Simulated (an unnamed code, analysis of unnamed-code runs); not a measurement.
# Can an added hole hop between O atoms in PbO (Pbcm)?

Question: does an added hole stay on the O atom where it is started in PbO (Pbcm), and if so, how high is the barrier for a hop to another O site nearby? Model: a cell of 64 host atoms.

Main program and level: unnamed code; plane-wave PAW DFT, PBEsol+U; relaxation of all atoms of a supercell at fixed charge in a uniform background; PAW set soft_1.

Report form: the programs' logs are mostly left out.

## 1. Starting point

The cell holds 64 atoms: 32 Pb and 32 O. Its edges and angles: a = 11.885 Å, b = 11.086 Å, c = 9.426 Å, α = 90.0°, β = 90.0°, γ = 90.0°. It derives from PbO (space group Pbcm). Nearest the centre at fractional (0.568, 0.625, 0.500): O62 at 1.47 Å, O55 at 1.47 Å, Pb49 at 1.86 Å, Pb60 at 1.86 Å, O5 at 2.75 Å, O32 at 2.75 Å, Pb19 at 2.86 Å, Pb10 at 2.86 Å.

Hubbard terms: O p 7.0 eV. They were chosen, not fitted, to curb self-interaction in the shells named, the trial site's among them. The two sites are O62 and O55. The cell's shortest repeat is 9.4 Å.

## 2. The cell without the carrier

The neutral cell is relaxed first, from small random displacements, so that bond lengths and moments with the carrier can be set beside those of a relaxed cell without it.

neutral.relax/input.yaml

```yaml
crystal:
  lattice:
    - [11.8847243, 0.0, 0.0]
    - [0.0, 11.08604473, 0.0]
    - [0.0, 0.0, 9.42584008]
  atoms:
    - { symbol: Pb, position: [0.114377, 0.005853, 0.375] }
    - { symbol: Pb, position: [0.385623, 0.494147, 0.125] }
    - { symbol: Pb, position: [0.385623, 0.255853, 0.375] }
    - { symbol: Pb, position: [0.114377, 0.244147, 0.125] }
    - { symbol: O, position: [0.432432, 0.45379, 0.375] }
    - { symbol: O, position: [0.067568, 0.04621, 0.125] }
    - { symbol: O, position: [0.067568, 0.20379, 0.375] }
    - { symbol: O, position: [0.432432, 0.29621, 0.125] }
[... 52 atom lines left out ...]
    - { symbol: O, position: [0.932432, 0.95379, 0.875] }
    - { symbol: O, position: [0.567568, 0.54621, 0.625] }
    - { symbol: O, position: [0.567568, 0.70379, 0.875] }
    - { symbol: O, position: [0.932432, 0.79621, 0.625] }
basis:
  ecutwfc: 420
  xc_grid: 2
hamiltonian:
  xc: pbesol
  hubbard:
    sites: [{ species: O, l: p, u_eff: 7.0 }]
    projectors: ortho-atomic
  pseudopotentials: { kind: paw, paw: { folder: soft_1 }, xc_functional: pbe }
kpoints:
  mp_grid: { grid: [1, 1, 1] }
scf:
  occupations: { method: fermi_dirac, width: 0.01 }
  max_iter: 120
  lower_state_search: "off"
output:
  forces: true
relax:
  f_tol: 0.02
  max_steps: 70
  random_displacement: { amplitude: 0.04, seed: 2487 }
checkpoint:
  write: "../neutral.relax.run"
  compress: false
  write_wavefunctions: true
  write_every: 100000
```

Run with:

```bash
$ dft run input.yaml --threads 8 --pin off --max-ram 17899MiB --backend cpu --events-out ev --progress --plain --runs-dir out
```

Elapsed: 84 s, on 8 threads of Arm Neoverse V2, shared host; peak memory 1.7 GiB.

The largest displacement from an ideal site is 0.151 Å. The cell has lost symmetry on the way: at this sampling the host distorts without any carrier, the carrier can change that, and the distances below mix its own distortion with the host's.

## 3. The hole on the first site

The nearest neighbour or neighbours of the site start displaced and the site's starting moment is changed by the carrier's spin, since a carrier doesn't trap itself in the undistorted lattice.

A.relax/input.yaml

```yaml
crystal:
  lattice:
    - [11.8847243, 0.0, 0.0]
    - [0.0, 11.08604473, 0.0]
    - [0.0, 0.0, 9.42584008]
  atoms:
    - { symbol: Pb, position: [0.11252, 0.007293, 0.372151] }
    - { symbol: Pb, position: [0.386922, 0.493327, 0.127315] }
    - { symbol: Pb, position: [0.386887, 0.257332, 0.377309] }
    - { symbol: Pb, position: [0.112547, 0.243278, 0.122198] }
    - { symbol: O, position: [0.435795, 0.450504, 0.360028] }
    - { symbol: O, position: [0.063643, 0.050107, 0.139254] }
    - { symbol: O, position: [0.063699, 0.200509, 0.389233] }
    - { symbol: O, position: [0.435742, 0.30015, 0.110017] }
[... 52 atom lines left out ...]
    - { symbol: O, position: [0.935788, 0.950487, 0.889246] }
    - { symbol: O, position: [0.563633, 0.550158, 0.609989], spin: 1.0 }
    - { symbol: O, position: [0.563628, 0.70046, 0.860007] }
    - { symbol: O, position: [0.935851, 0.800082, 0.639259] }
total_charge: 1
basis:
  ecutwfc: 420
  xc_grid: 2
hamiltonian:
  xc: pbesol
  hubbard:
    sites: [{ species: O, l: p, u_eff: 7.0 }]
    projectors: ortho-atomic
  pseudopotentials: { kind: paw, paw: { folder: soft_1 }, xc_functional: pbe }
kpoints:
  mp_grid: { grid: [1, 1, 1] }
magnetization:
  spin_polarized: true
  initial_magnetization: 1
  spin_locking: { lock_magnetization: hard }
scf:
  occupations: { method: fermi_dirac, width: 0.01 }
  max_iter: 120
  lower_state_search: "off"
output:
  forces: true
relax:
  f_tol: 0.015
  max_steps: 70
  escape_saddle: false
checkpoint:
  write: "../A.relax.run"
  compress: false
  write_wavefunctions: true
  write_every: 100000
```

Elapsed: 4.1 min, on 8 threads; peak memory 2.7 GiB; 32 min of CPU time.

The steps of the relaxation:

| step | energy less that of the first step (eV) | largest force component (eV/Å) |
| --- | --- | --- |
| 1 | 0.0000 | 0.7044 |
| 2 | -0.0612 | 0.4562 |
| 3 | -0.2119 | 0.1240 |
| 4 | -0.2208 | 0.0805 |
| 5 | -0.2276 | 0.0580 |
| 6 | -0.2306 | 0.0408 |
| 7 | -0.2333 | 0.0301 |
| 8 | -0.2341 | 0.0171 |
| 9 | -0.2344 | 0.0080 |

The atoms that moved most (Å):

| atom | dx | dy | dz | length |
| --- | --- | --- | --- | --- |
| Pb49 | -0.008 | -0.150 | -0.148 | 0.211 |
| Pb10 | 0.004 | -0.200 | -0.018 | 0.201 |
| O55 | 0.027 | -0.180 | 0.030 | 0.185 |
| Pb36 | 0.022 | -0.168 | -0.044 | 0.175 |
| O16 | -0.039 | -0.165 | -0.036 | 0.173 |
| Pb3 | 0.006 | -0.155 | -0.064 | 0.168 |
| Pb2 | -0.084 | -0.145 | 0.001 | 0.167 |
| O21 | 0.018 | -0.162 | -0.020 | 0.164 |

The moves above count from the input, in which the site's nearest neighbours were already displaced; the distances below compare with the cell without the carrier.

Distances from O62 without and with the hole:

| atom | without (Å) | with (Å) |
| --- | --- | --- |
| Pb10 | 2.20 | 2.39 |
| Pb60 | 2.22 | 2.42 |
| Pb49 | 2.32 | 2.54 |
| Pb57 | 2.63 | 2.75 |
| O55 | 2.89 | 2.79 |

The largest changes of the moments are 0.86 μB on O62, 0.02 μB on O55 and 0.01 μB on O54. The largest part sits on the chosen site.

## 4. The hole on the second site

The same start is made on the second site, to get the end of the hop.

B.relax/input.yaml

```yaml
crystal:
  lattice:
    - [11.8847243, 0.0, 0.0]
    - [0.0, 11.08604473, 0.0]
    - [0.0, 0.0, 9.42584008]
  atoms:
    - { symbol: Pb, position: [0.11252, 0.007293, 0.372151] }
    - { symbol: Pb, position: [0.386922, 0.493327, 0.127315] }
[... 2 atom lines left out ...]
    - { symbol: O, position: [0.435795, 0.450504, 0.360028] }
[... 26 atom lines left out ...]
    - { symbol: O, position: [0.435847, 0.800132, 0.609989] }
[... 16 atom lines left out ...]
    - { symbol: Pb, position: [0.615706, 0.494209, 0.377305] }
[... 5 atom lines left out ...]
    - { symbol: O, position: [0.563674, 0.700461, 0.359978], spin: 1.0 }
[... 4 atom lines left out ...]
    - { symbol: Pb, position: [0.615469, 0.745749, 0.642479] }
[... 1 atom line left out ...]
    - { symbol: O, position: [0.563633, 0.550158, 0.609989] }
[... 1 atom line left out ...]
    - { symbol: O, position: [0.935851, 0.800082, 0.639259] }
total_charge: 1
basis:
  ecutwfc: 420
  xc_grid: 2
hamiltonian:
  xc: pbesol
  hubbard:
    sites: [{ species: O, l: p, u_eff: 7.0 }]
    projectors: ortho-atomic
  pseudopotentials: { kind: paw, paw: { folder: soft_1 }, xc_functional: pbe }
kpoints:
  mp_grid: { grid: [1, 1, 1] }
magnetization:
  spin_polarized: true
  initial_magnetization: 1
  spin_locking: { lock_magnetization: hard }
scf:
  occupations: { method: fermi_dirac, width: 0.01 }
  max_iter: 120
  lower_state_search: "off"
output:
  forces: true
relax:
  f_tol: 0.015
  max_steps: 70
  escape_saddle: false
checkpoint:
  write: "../B.relax.run"
  compress: false
  write_wavefunctions: true
  write_every: 100000
```

Wall time 4.2 min (8 threads); peak memory 2.7 GiB.

Distances from O55 without and with the hole:

| atom | without (Å) | with (Å) |
| --- | --- | --- |
| Pb19 | 2.20 | 2.39 |
| Pb49 | 2.22 | 2.42 |
| Pb52 | 2.32 | 2.54 |
| Pb60 | 2.63 | 2.75 |
| O54 | 2.89 | 2.79 |

The largest changes of the moments are 0.86 μB on O55, 0.02 μB on O54 and 0.01 μB on O63. The largest part sits on the chosen site.

## 5. Points on the line between the two structures

All atoms move on the straight line between the two relaxed structures, 24.51 amu^1/2 Å long in mass-weighted terms. Each point starts from the state of the point before, once from either end, so that both localised states can be followed; the midpoint is also started with the carrier shared.

A.x0500/input.yaml

```yaml
crystal:
  lattice:
    - [11.8847243, 0.0, 0.0]
    - [0.0, 11.08604473, 0.0]
    - [0.0, 0.0, 9.42584008]
  atoms:
    - { symbol: Pb, position: [0.112867, 0.007452, 0.374906] }
    - { symbol: Pb, position: [0.383786, 0.49378, 0.12798] }
[... 2 atom lines left out ...]
    - { symbol: O, position: [0.436841, 0.451025, 0.357792] }
[... 26 atom lines left out ...]
    - { symbol: O, position: [0.436041, 0.799543, 0.605777] }
[... 16 atom lines left out ...]
    - { symbol: Pb, position: [0.615481, 0.497279, 0.362933] }
[... 5 atom lines left out ...]
    - { symbol: O, position: [0.565953, 0.698836, 0.358057] }
[... 4 atom lines left out ...]
    - { symbol: Pb, position: [0.612734, 0.750513, 0.632581] }
[... 1 atom line left out ...]
    - { symbol: O, position: [0.565582, 0.549397, 0.6039], spin: 1.0 }
[... 1 atom line left out ...]
    - { symbol: O, position: [0.935656, 0.800071, 0.64226] }
total_charge: 1
basis:
  ecutwfc: 420
  xc_grid: 2
hamiltonian:
  xc: pbesol
  hubbard:
    sites: [{ species: O, l: p, u_eff: 7.0 }]
    projectors: ortho-atomic
  pseudopotentials: { kind: paw, paw: { folder: soft_1 }, xc_functional: pbe }
kpoints:
  mp_grid: { grid: [1, 1, 1] }
magnetization:
  spin_polarized: true
  initial_magnetization: 1
  spin_locking: { lock_magnetization: hard }
scf:
  occupations: { method: fermi_dirac, width: 0.01 }
  max_iter: 120
  lower_state_search: "off"
output:
  forces: true
  eigenvalues: true
  eigenstates: { localisation: true }
  write_density: true
  write_potential: true
  volumetric_format: npy
checkpoint:
  read: "../A.x0375.run"
  write: "../A.x0500.run"
  compress: false
  write_wavefunctions: true
  write_every: 100000
```

The job ended after 49 s (8 threads; peak memory 2.7 GiB; 6.3 min of CPU time).

States next to the filling edge at the first k-point, on the run's own zero (eigenstates.tsv). The participation number counts the atoms that a state is spread over, of 64; bands count from 0.

| spin | band | energy (eV) | occupation | participation | largest share on | share |
| --- | --- | --- | --- | --- | --- | --- |
| down | 313 | 7.115 | 1.00 | 27.5 | Pb12 | 0.09 |
| down | 314 | 7.136 | 1.00 | 32.6 | Pb9 | 0.08 |
| down | 315 | 7.142 | 1.00 | 31.8 | Pb58 | 0.07 |
| down | 316 | 7.163 | 1.00 | 29.2 | Pb34 | 0.09 |
| down | 317 | 7.192 | 1.00 | 37.2 | Pb28 | 0.06 |
| down | 318 | 7.352 | 1.00 | 43.7 | O6 | 0.05 |
| down | 319 | 8.774 | 0.00 | 2.8 | O62 | 0.59 |
| down | 320 | 10.464 | 0.00 | 40.4 | Pb10 | 0.06 |
| down | 321 | 10.517 | 0.00 | 49.1 | Pb10 | 0.04 |
| down | 322 | 10.550 | 0.00 | 53.7 | Pb57 | 0.04 |
| down | 323 | 10.629 | 0.00 | 52.2 | Pb27 | 0.04 |
| up | 314 | 7.119 | 1.00 | 28.2 | Pb12 | 0.08 |
| up | 315 | 7.132 | 1.00 | 33.0 | Pb59 | 0.08 |
| up | 316 | 7.144 | 1.00 | 34.5 | Pb58 | 0.05 |
| up | 317 | 7.159 | 1.00 | 29.6 | Pb34 | 0.09 |
| up | 318 | 7.191 | 1.00 | 36.8 | Pb28 | 0.05 |
| up | 319 | 7.347 | 1.00 | 44.8 | O6 | 0.05 |
| up | 320 | 10.437 | 0.00 | 38.8 | Pb10 | 0.06 |
| up | 321 | 10.488 | 0.00 | 49.7 | Pb11 | 0.04 |
| up | 322 | 10.513 | 0.00 | 48.8 | Pb10 | 0.05 |
| up | 323 | 10.553 | 0.00 | 45.0 | Pb57 | 0.05 |
| up | 324 | 10.816 | 0.00 | 44.8 | Pb10 | 0.06 |

Under PBEsol+U (7 eV) at the zone centre alone, the highest filled state is spin down, spread over 44 of 64 atoms, and the lowest empty one, 1.42 eV above it, is spin down, spread over 3 of 64 atoms.

The largest moments in the atoms' spheres: O62 0.81, O55 0.05, O54 0.02, O13 0.01, Pb57 0.01, O32 0.00 μB.

Spin density in the bc plane at fractional x = 0.568, through the centre, with atoms of O within 0.45 Å of it.

Values in units of 1e-1 e/Å³, 13 rows by 16 columns, each cell a mean:
```
0.0 0.0 0.0 0.0 0.0 0.0 0.0 0.0 0.0 0.0 0.0 0.0 0.0 0.0 0.0 0.0
0.0 0.0 0.0 0.0 0.0 0.0 0.0 0.0 0.0 0.0 0.0 0.0 0.0 0.0 0.0 0.0
0.0 0.0 0.0 0.0 0.0 0.0 0.0 0.0 0.0 0.0 0.0 0.0 0.0 0.0 0.0 0.0
0.0 0.0 0.0 0.0 0.0 0.0 0.0 0.1 0.4 0.1 0.0 0.0 0.0 0.0 0.0 0.0
0.0 0.0 0.0 0.0 0.0 0.0 0.0 0.6 7.0 2.0 0.0 0.0 0.0 0.0 0.0 0.0
0.0 0.0 0.0 0.0 0.0 0.0 0.0 0.2 3.1 5.5 0.3 0.0 0.0 0.0 0.0 0.0
0.0 0.0 0.0 0.0 0.0 0.0 0.0 0.0 0.1 0.3 0.0 0.0 0.0 0.0 0.0 0.0
0.0 0.0 0.0 0.0 0.0 0.0 0.0 0.0 0.0 0.0 0.2 0.3 0.0 0.0 0.0 0.0
0.0 0.0 0.0 0.0 0.0 0.0 0.0 0.0 0.0 0.0 0.2 0.6 0.1 0.0 0.0 0.0
0.0 0.0 0.0 0.0 0.0 0.0 0.0 0.0 0.0 0.0 0.0 0.1 0.0 0.0 0.0 0.0
0.0 0.0 0.0 0.0 0.0 0.0 0.0 0.0 0.0 0.1 0.0 0.0 0.0 0.0 0.0 0.0
0.0 0.0 0.0 0.0 0.0 0.0 0.0 0.0 0.2 0.1 0.0 0.0 0.0 0.0 0.0 0.0
0.0 0.0 0.0 0.0 0.0 0.0 0.0 0.0 0.0 0.0 0.0 0.0 0.0 0.0 0.0 0.0
```
Columns run along b (11.1 Å), rows up along c (9.4 Å). Atoms in or near the plane, at fractional coordinates: O at (0.05, 0.11), O at (0.20, 0.36), O at (0.05, 0.61), O at (0.20, 0.86), O at (0.55, 0.11), O at (0.70, 0.36), O at (0.55, 0.60), O at (0.70, 0.86).

Electrostatic potential energy in the bc plane at fractional x = 0.568, through the centre, with atoms of O within 0.45 Å of it. With pseudopotentials it is smooth inside the atoms' cores, unlike the true potential.

Ten even steps from '0' (-34 eV) to '9' (13 eV), each cell a mean:
```
6689999999999864578999999999987
0158976799998620027996699999852
0037720289998500016841159999730
0037710179998610026830049999840
2478953599999863368973479999874
7889999899999988889999888999988
9999987667899999999997645789999
8679962014799999768985101489999
3115840001689996103873000279999
2005851002799995001784000489999
7348974236899998425887545789999
9999998888999999889999888999999
6689999999999877789999999999986
0158976899998742268996799999851
0037720289998500037941159999730
0048710179998500037830049999840
2478953599998731258974489999874
7889999999999877789999999999988
9999987668899999999998877899999
8679962114899999757986313689999
3115850002799997102783000389999
3005851002799997102783000389999
6348974236899999546986212689999
9899998888999988889998767899999
```
Columns run along b (11.1 Å; values clipped at the 3rd and 97th percentile), rows up along c (9.4 Å). Atoms in or near the plane, at fractional coordinates: O at (0.05, 0.11), O at (0.20, 0.36), O at (0.05, 0.61), O at (0.20, 0.86), O at (0.55, 0.11), O at (0.70, 0.36), O at (0.55, 0.60), O at (0.70, 0.86).

Valence density in the bc plane at fractional x = 0.568, through the centre, with atoms of O within 0.45 Å of it. It is the smooth field of the valence electrons, not physical close to the nuclei.

Values in e/Å³, 13 rows by 16 columns, each cell a mean:
```
1.1 0.3 0.4 0.8 0.2 0.1 0.1 0.9 1.4 0.4 0.4 0.7 0.2 0.1 0.1 0.6
3.1 0.8 2.1 5.5 0.9 0.1 0.2 2.1 3.2 0.8 2.1 5.5 0.9 0.1 0.2 1.7
1.1 0.4 1.0 2.4 0.5 0.1 0.1 0.6 0.9 0.3 1.0 2.5 0.5 0.1 0.1 0.6
0.4 0.3 0.2 0.6 0.6 0.1 0.0 0.1 0.3 0.2 0.2 0.6 0.7 0.2 0.1 0.1
3.4 2.9 0.5 2.4 2.5 0.4 0.1 0.3 2.9 2.8 0.4 2.1 2.8 0.6 0.1 0.3
3.1 2.6 0.4 1.4 1.5 0.3 0.1 0.3 3.4 2.6 0.3 1.0 1.3 0.3 0.1 0.3
0.5 0.3 0.2 0.3 0.2 0.1 0.1 0.2 0.4 0.3 0.2 0.2 0.2 0.1 0.1 0.2
2.4 0.6 1.1 2.8 0.5 0.1 0.2 1.3 1.6 0.4 1.2 2.8 0.5 0.1 0.2 1.4
2.4 0.7 2.0 5.3 0.9 0.1 0.3 1.8 2.2 0.5 2.1 5.1 0.8 0.1 0.2 1.4
0.4 0.2 0.3 0.7 0.3 0.1 0.1 0.3 0.4 0.2 0.3 0.6 0.2 0.1 0.1 0.2
1.2 1.1 0.3 1.3 1.3 0.2 0.1 0.2 1.3 1.3 0.3 0.9 1.2 0.3 0.1 0.2
4.6 3.9 0.6 2.3 2.3 0.4 0.1 0.3 4.3 4.2 0.6 2.1 2.8 0.5 0.1 0.4
1.1 0.9 0.2 0.5 0.5 0.1 0.1 0.2 0.9 0.9 0.2 0.6 0.8 0.2 0.1 0.2
```
Columns run along b (11.1 Å), rows up along c (9.4 Å). Atoms in or near the plane, at fractional coordinates: O at (0.05, 0.11), O at (0.20, 0.36), O at (0.05, 0.61), O at (0.20, 0.86), O at (0.55, 0.11), O at (0.70, 0.36), O at (0.55, 0.60), O at (0.70, 0.86).

Free energies from the first end:

| started from | fraction | energy (eV) | moment change on O62 (μB) | on O55 (μB) |
| --- | --- | --- | --- | --- |
| first site | 0 | 0.000 | 0.86 | 0.02 |
| first site | 0.125 | 0.024 | 0.85 | 0.03 |
| first site | 0.25 | 0.094 | 0.84 | 0.03 |
| first site | 0.375 | 0.208 | 0.83 | 0.04 |
| first site | 0.5 | 0.365 | 0.81 | 0.05 |
| first site | 0.625 | 0.562 | 0.79 | 0.07 |
| second site | 0.875 | 0.024 | 0.00 | 0.85 |
| second site | 0.75 | 0.095 | 0.00 | 0.84 |
| second site | 0.625 | 0.209 | 0.00 | 0.83 |
| second site | 0.5 | 0.361 | 0.00 | 0.80 |
| second site | 0.375 | 0.534 | 0.04 | 0.76 |
| shared | 0.5 | 0.361 | 0.00 | 0.80 |
| second site | 1 | 0.000 | 0.00 | 0.86 |

## 6. Summary of results

```yaml
barrier_forward: 0.36 eV
barrier_backward: 0.36 eV
distance_of_the_two_sites_without_the_carrier: 2.89 Å
carrier_at_the_midpoint: on one site
```

On this line the hole must cross 0.36 eV to hop 2.89 Å; both ends have the same energy within 0.005 eV. At the midpoint the lowest state found keeps the carrier on one site, so the two localised curves cross in a cusp. This suggests weak coupling and a hop slower than the barrier alone implies, though U itself penalises the shared state. The start with the carrier shared fell onto one site. With an assumed attempt frequency of 1e13 per second the rate at 300 K would be 9e+06 per second for this barrier, if every crossing succeeded. A straight line need not be the lowest path, so the true barrier at this U can be lower, or higher if the ends can still break their symmetry. The neutral cell lost symmetry, so the energies belong to that distorted host. No run compares the localised hole with one spread in the band, so its binding is unknown and the barrier may exceed it. The program's search for lower electronic states was switched off in all runs, so that each state is followed; none is shown to be the lowest at its structure. No image-charge correction is applied; it nearly cancels along the line while the charge stays localised. Limits: sampling at the zone centre alone can move energies of charged and open-shell states by tenths of an eV or more in cells of this size; gap and trapping depend on the U chosen (O p 7.0 eV); spin–orbit coupling, which can matter with heavy atoms, is left out.

[Logs are printed without paths, hosts, clocks, repeated set-up lines and the standing remarks that a program may print on its own settings, such as how far it seeks lower states.]

[Hosts, paths, dates, database ids (printed as entryN), source tags and the programs' standing remarks are cut or masked in the printed files.]
